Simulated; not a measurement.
## Formation energy and levels of the substitutional impurity As_C in C (Fd-3m)

Wanted: the transition levels of a substitutional impurity in C (Fd-3m), from a cell of 128 host atoms with 1 C taken out and 1 As put in.

Calculated with an electronic-structure code; place-levels on PBEsol runs: charge-transition levels and formation energies with image-charge correction and potential alignment at the atomic sites; PAW set soft_1.

**What experiment says.**

For C, diamond (bulk crystal), “Enhanced Electron Emission Performance and Air‐Surface Stability in ScO‐Terminated Diamond for Thermionic Energy Converters” (2024, pmc:11600692) quotes earlier work: band gap (experimental band gap used as input) 5.47 eV [Literature experimental gap used as input, no source or temperature given; indirect gap …].

This is a report of a sequence of runs, with most program output left out.

### Step 1. Starting point

The cell holds 128 atoms: 127 C and 1 As. Cell: a = 10.052 Å, b = 10.052 Å, c = 10.052 Å, α = 60.0°, β = 60.0°, γ = 60.0°. It derives from C (space group Fd-3m). Nearest the centre at fractional (0.500, 0.500, 0.500): As85 at 0.00 Å, C86 at 1.54 Å, C54 at 1.54 Å, C78 at 1.54 Å, C84 at 1.54 Å, C53 at 2.51 Å, C55 at 2.51 Å, C83 at 2.51 Å.

Known beforehand: the electronic dielectric constant, 5.87, and the static one, 5.87, from a response run on this crystal (DFPT, PBEsol) at that run's own cell.

The cell's shortest repeat is 10.1 Å.

### Step 2. Charge states

Levels follow from differences of total energies between charge states, each relaxed by itself.

Random displacements of about 0.05 Å break the site symmetry at the start, so that the relaxation can reach a distorted minimum if there is one. Forces are taken at one point at (¼, ¼, ¼). The cell holds 1 electron more than the neutral one, with a uniform background that keeps it neutral on the whole.

The sampling was tested on the host first: at the k-points planned (1x1x1 shifted 0.25 0.25 0.25) its energy lies 0.034 eV an atom from the dense-mesh value, so the final energies take a denser sampling.

One state's input; the others differ in charge, spin, start and seed, and in occupations where the table says so.

qm1.relax/input.yaml reads:

```yaml
crystal:
  lattice:
    - [0.0, 7.10752372, 7.10752372]
    - [7.10752372, 0.0, 7.10752372]
    - [7.10752372, 7.10752372, 0.0]
  atoms:
    - { symbol: C, position: [0.0, 0.0, 0.0] }
    - { symbol: C, position: [0.0625, 0.0625, 0.0625] }
[... 50 atom lines left out ...]
    - { symbol: C, position: [0.25, 0.5, 0.5] }
    - { symbol: C, position: [0.3125, 0.5625, 0.5625] }
    - { symbol: C, position: [0.25, 0.5, 0.75] }
    - { symbol: C, position: [0.3125, 0.5625, 0.8125] }
[... 4 atom lines left out ...]
    - { symbol: C, position: [0.25, 0.75, 0.5] }
[... 15 atom lines left out ...]
    - { symbol: C, position: [0.5, 0.25, 0.5] }
    - { symbol: C, position: [0.5625, 0.3125, 0.5625] }
    - { symbol: C, position: [0.5, 0.25, 0.75] }
    - { symbol: C, position: [0.5625, 0.3125, 0.8125] }
[... 2 atom lines left out ...]
    - { symbol: C, position: [0.5, 0.5, 0.25] }
    - { symbol: C, position: [0.5625, 0.5625, 0.3125] }
    - { symbol: As, position: [0.5, 0.5, 0.5] }
    - { symbol: C, position: [0.5625, 0.5625, 0.5625] }
    - { symbol: C, position: [0.5, 0.5, 0.75] }
[... 3 atom lines left out ...]
    - { symbol: C, position: [0.5, 0.75, 0.25] }
    - { symbol: C, position: [0.5625, 0.8125, 0.3125] }
    - { symbol: C, position: [0.5, 0.75, 0.5] }
[... 15 atom lines left out ...]
    - { symbol: C, position: [0.75, 0.25, 0.5] }
[... 5 atom lines left out ...]
    - { symbol: C, position: [0.75, 0.5, 0.25] }
[... 1 atom line left out ...]
    - { symbol: C, position: [0.75, 0.5, 0.5] }
[... 10 atom lines left out ...]
    - { symbol: C, position: [0.8125, 0.8125, 0.8125] }
  host:
    repeats: [4, 4, 4]
    atoms:
      - { symbol: C, position: [0.0, 0.0, 0.0] }
      - { symbol: C, position: [0.25, 0.25, 0.25] }
total_charge: -1
basis:
  ecutwfc: 420
  xc_grid: 2
hamiltonian:
  xc: pbesol
  pseudopotentials: { kind: paw, paw: { folder: soft_1 }, xc_functional: pbe }
kpoints:
  mp_grid: { grid: [1, 1, 1], shift: [0.25, 0.25, 0.25] }
scf:
  occupations: { method: fixed }
  max_iter: 80
output:
  forces: true
  charged_corrections:
    epsilon: 5.87
    static_epsilon: 5.87
    defect_position: [0.5, 0.5, 0.5]
relax:
  f_tol: 0.02
  max_steps: 80
  random_displacement: { amplitude: 0.05, seed: 2109 }
checkpoint:
  write: "../qm1.relax.run"
  compress: false
  write_wavefunctions: true
  write_every: 100000
```

Launch:

```sh
$ dft run input.yaml --threads 4 --pin off --max-ram 7536MiB --backend cpu --events-out ev --progress --plain --runs-dir out
```

The relaxed structure is kept and the sampling changed to a 2×2×2 shifted mesh.

The run of this state that the levels use, under PBEsol:

qm1.point/input.yaml reads:

```yaml
crystal:
  checkpoint: "../qm1.relax.run"
  host: checkpoint
total_charge: -1
basis:
  ecutwfc: 420
  xc_grid: 2
hamiltonian:
  xc: pbesol
  pseudopotentials: { kind: paw, paw: { folder: soft_1 }, xc_functional: pbe }
kpoints:
  mp_grid: { grid: [2, 2, 2], shift: [0.5, 0.5, 0.5] }
scf:
  occupations: { method: fermi_dirac, width: 0.01 }
  max_iter: 80
output:
  forces: true
  eigenvalues: true
  charged_corrections:
    epsilon: 5.87
    static_epsilon: 5.87
    defect_position: [0.5, 0.5, 0.5]
  eigenstates: { localisation: true }
  populations: true
  band_densities: [{ bands: [v1, v1] }, { bands: [c1, c1] }]
  write_density: true
  write_potential: true
  volumetric_format: npy
  elf: true
checkpoint:
  read: "../qm1.relax.run"
  write: "../qm1.point.run"
  compress: false
  write_wavefunctions: false
  write_every: 100000
```

Relaxations under PBEsol at one point at (¼, ¼, ¼); times on 4 threads of Arm Neoverse V1, shared host:

| charge | moment (μB) | occupations | outcome | steps | largest displacement against the far atoms (Å) | time |
| --- | --- | --- | --- | --- | --- | --- |
| −1 | 0 | fixed | converged | 11 | 0.28 | 2.5 min |
| 0 | 1 | fixed | converged | 17 | 0.25 | 8.5 min |
| +1 | 0 | fixed | converged | 7 | 0.23 | 1.7 min |
| −1 | 2 | fixed | converged | 14 | 0.25 | 6.8 min |

Single points under PBEsol at a 2×2×2 shifted mesh; times on 4 threads of Arm Neoverse V1, shared host:

| charge | moment (μB) | occupations | outcome | time |
| --- | --- | --- | --- | --- |
| −1 | 0 | fermi-dirac | converged | 1.7 min |
| 0 | 1 | fermi-dirac | converged | 4.5 min |
| +1 | 0 | fermi-dirac | converged | 62 s |
| −1 | 2 | fermi-dirac | converged | 3.2 min |

Distances (Å) from As85 to the nearest atoms after relaxation with PBEsol:

```csv
charge,moment (μB),1.,2.,3.,4.,5.,6.
−1,0,C 1.78,C 1.78,C 1.78,C 1.82,C 2.45,C 2.45
−1,2,C 1.76,C 1.76,C 1.78,C 1.79,C 2.52,C 2.52
0,1,C 1.76,C 1.76,C 1.76,C 1.79,C 2.51,C 2.51
+1,0,C 1.76,C 1.76,C 1.76,C 1.76,C 2.57,C 2.57
```

### Step 3. place-levels, PBEsol

A charged cell interacts with its images and the background, and its potential has another zero than the host's. place-levels removes the first by a point-charge model, screened by the static dielectric constant since the ions have relaxed around the charge, and the second by comparing potentials at atoms far from the defect.

The host is a run of the defect-free crystal in the same cutoffs, grids and k-points, so that basis and sampling errors cancel in part in the differences. The host is run in a cell of 2 atoms on a matching mesh. Its band edges are searched through the zone by a band path, so the gap is smaller than, or equal to, that on the mesh. Chemical potentials are energies per atom of C (diamond) and As (grey arsenic (A7)), run with the same functional and cutoff. Carbon is taken as diamond, which semilocal functionals can put about 0.1 eV an atom over graphite.

levels.point.yaml reads:

```yaml
host:
  run: host.point.run
states: [qm1.point.run, q0_M1.point.run, qp1.point.run, qm1_M2.point.run]
geometry_from:
  qm1.point.run: qm1.relax.run
  q0_M1.point.run: q0_M1.relax.run
  qp1.point.run: qp1.relax.run
  qm1_M2.point.run: qm1_M2.relax.run
  host.point.run: host.relax.run
chemical_potentials:
  C:
    energy: -246.668769
    dataset: "<sha256 of the dataset>"
  As:
    energy: -4813.029612
    dataset: "<sha256 of the dataset>"
epsilon: 5.87
static_epsilon: 5.87
vertical:
  - { from: qm1.point.run, to: qm1.point_neutral.run }
  - { from: qp1.point.run, to: qp1.point_neutral.run }
  - { from: qm1_M2.point.run, to: qm1_M2.point_neutral.run }
```

Launch:

```sh
$ dft place-levels levels.point.yaml -- --threads 4 --pin off --max-ram 7536MiB
```

It took 0.73 s on 4 threads of Arm Neoverse V1, shared host.

Levels between the charges placed, in eV above the valence top:

```
        gap (eV)  (+1/0)  (0/−1)
PBEsol      4.02    3.82    4.05
```

Corrections by state:

| charge | moment (μB) | image terms and alignment (eV) | band filling (eV) | ε used | over the lowest of its charge, as the program ranks them, band filling apart (eV) |
| --- | --- | --- | --- | --- | --- |
| +1 | 0.0 | 0.635 | - | 5.87 | 0.000 |
| 0 | 1.0 | 0.000 | - | - | 0.000 |
| −1 | 2.0 | -0.066 | -0.435 | 5.87 | 0.000 |
| −1 | 0.0 | -0.029 | - | 5.87 | 0.040 |

The charged structures listed were also run neutral, and place-levels reads from each pair, by the potential or the spins, how wide the charge is by which they differ; that can be the carrier of either run.

```csv
charge,rms radius (Å),spread where it is widest against the cell (Å),wide from (Å),reading
+1,4.3,2.48,1.42,wide
−1,5.2,3.03,1.42,wide
```

The neutral runs of these pairs need not share the spin of the lowest neutral state, and very wide values only mean spread over the cell.

From the program's caveats on the states, each cut to its opening words:

- charge +1: how wide its charge is, is not read beside other atoms or cores, and a band state would take no correction
- charge −1 (2 μB): it parts from the run at its places by a charge that spreads by about 3 Å along one vector (1.4 Å or more is wide), by its potential at epsilon 5.87, taken for [...]
- charge −1 (2 μB): a band-filling correction moves a carrier to the host's band edge, which changes its energy by -0.435 eV
- charge −1 (2 μB): its moments are held at its close (magnetization.spin_locking), by a field of 0.073 eV a Bohr magneton, and its energy and levels are of the state that this [...]
- charge −1: it parts from the run at its places by a charge that spreads by about 2.4 Å along one vector (1.4 Å or more is wide), by its potential at epsilon 5.87, taken [...]

Chemical potentials of the elements' reference phases, run alike. Formation energy by charge state (elemental references; gap 4.02 eV):

```csv
charge,at valence top (eV),at conduction bottom (eV),correction included (eV)
+1,6.51,10.53,0.64
0,10.33,10.33,0.00
−1,14.38,10.36,-0.50
```

```tsv
Fermi level (eV)	lowest formation energy (eV)
0.00	6.51
0.37	6.88
0.73	7.24
1.10	7.61
1.46	7.97
1.83	8.34
2.19	8.70
2.56	9.07
2.92	9.43
3.29	9.80
3.65	10.17
4.02	10.33
```

### Step 4. Effect of the sampling

The relaxations' own energies give the levels at their sampling, for comparison.

levels.relax_mesh.yaml reads:

```yaml
host:
  run: host.relax.run
states: [qm1.relax.run, q0_M1.relax.run, qp1.relax.run, qm1_M2.relax.run]
chemical_potentials:
  C:
    energy: -246.668769
    dataset: "<sha256 of the dataset>"
  As:
    energy: -4813.029612
    dataset: "<sha256 of the dataset>"
```

Launch:

```sh
$ dft place-levels levels.relax_mesh.yaml -- --threads 4 --pin off --max-ram 7536MiB
```

Run time: 0.23 s. Hardware: 4 threads.

Levels between neighbouring charges, in eV above the valence top:

```csv
,gap (eV),(+1/0),(0/−1)
"one point at (¼, ¼, ¼)",4.01,3.83,4.12
a 2×2×2 shifted mesh,4.02,3.82,4.05
```

Going from one point at (¼, ¼, ¼) to a 2×2×2 shifted mesh moves the levels that carry no band-filling term by up to 0.01 eV and formation energies against the elements by up to 0.19 eV; band-filling terms, which differ between samplings, are in these energies.

### Step 5. Summary of results

| Quantity | Value |
| --- | --- |
| gap of the host | 4.02 eV (PBEsol) |
| level (plus 1/0) | 3.82 eV above the valence top |
| level (0/minus 1) | 4.05 eV above the valence top, past the conduction bottom (4.48 eV above the valence top without the band-filling term) |
| lowest of the charges placed, just above the valence top (0.02 eV) | +1 |
| lowest of the charges placed, just below the conduction bottom (0.02 eV) | 0 |
| lowest formation energy at mid-gap of the charges run, elemental references | 8.52 eV |
| standing of these levels | doubtful, see below |

**Reading.** Of the charges placed (−1, 0 and +1), the lowest changes at 3.82 eV (+1/0) above the valence top, in a gap of 4.02 eV. A neutral run at a charged structure lies 0.04 eV below the neutral state placed. Unless it holds a band carrier, charge 0 isn't at its lowest here, and with that energy the steps would read (+1/0) 3.78 eV and (0/−1) 4.09 eV, which can change which charges are lowest. (+1/0) lies nearer to a band edge than the share of the finite-size correction in it (0.64 eV), and that correction holds for a localised charge alone. Charges above +1 were not placed, so these runs say nothing of levels that involve them. States placed: +1 at 0 μB; 0 at 1 μB; −1 at 2 μB and 0 μB. Other spin states or structures, where not listed, weren't placed. The program finds carriers beyond a band edge of the host and adds a band-filling term at charge −1 (-0.43 eV); steps to such a charge show no bound level, and a defect level inside a band would be read the same way. As is taken at its element; compounds, which aren't counted here, bound the chemical potentials and would shift these formation energies. Going from one point at (¼, ¼, ¼) to a 2×2×2 shifted mesh moves the levels that carry no band-filling term by up to 0.01 eV and formation energies against the elements by up to 0.19 eV; band-filling terms, which differ between samplings, are in these energies. Keep in mind: PBEsol makes the gap too small and tends to spread out bound carriers; force components of up to 0.94 eV/Å remain in a run at the final settings.

Calculation against experiment:

```
                             quantity  measured           PBEsol
band gap (least gap of the host) (eV)      5.47  4.02 (-1.45 eV)
```

Measured values from pmc:11600692 (2024).

**Verdict.** The band gap is off by -1.45 eV: a clear miss. Local and semilocal functionals usually give gaps below the measured ones. Zero-point and thermal motion shift the measured gap.

[Logs are printed without paths, hosts, clocks, repeated set-up lines and the standing remarks that a program may print on its own settings, such as how far it seeks lower states.]

[Hosts, paths, dates, database ids (printed as entryN), source tags and the programs' standing remarks are cut or masked in the printed files.]

[Where a table of states has a column of steps, it counts the stored structures, which are thinned; the runs took as many ionic steps or more.]

[A defect's name tells the site on which it was built; relaxed atoms can leave that site.]

[For some hosts the program warned that the k-mesh of the response run may be too coarse for force constants and the static dielectric constant; such warnings are not shown here.]
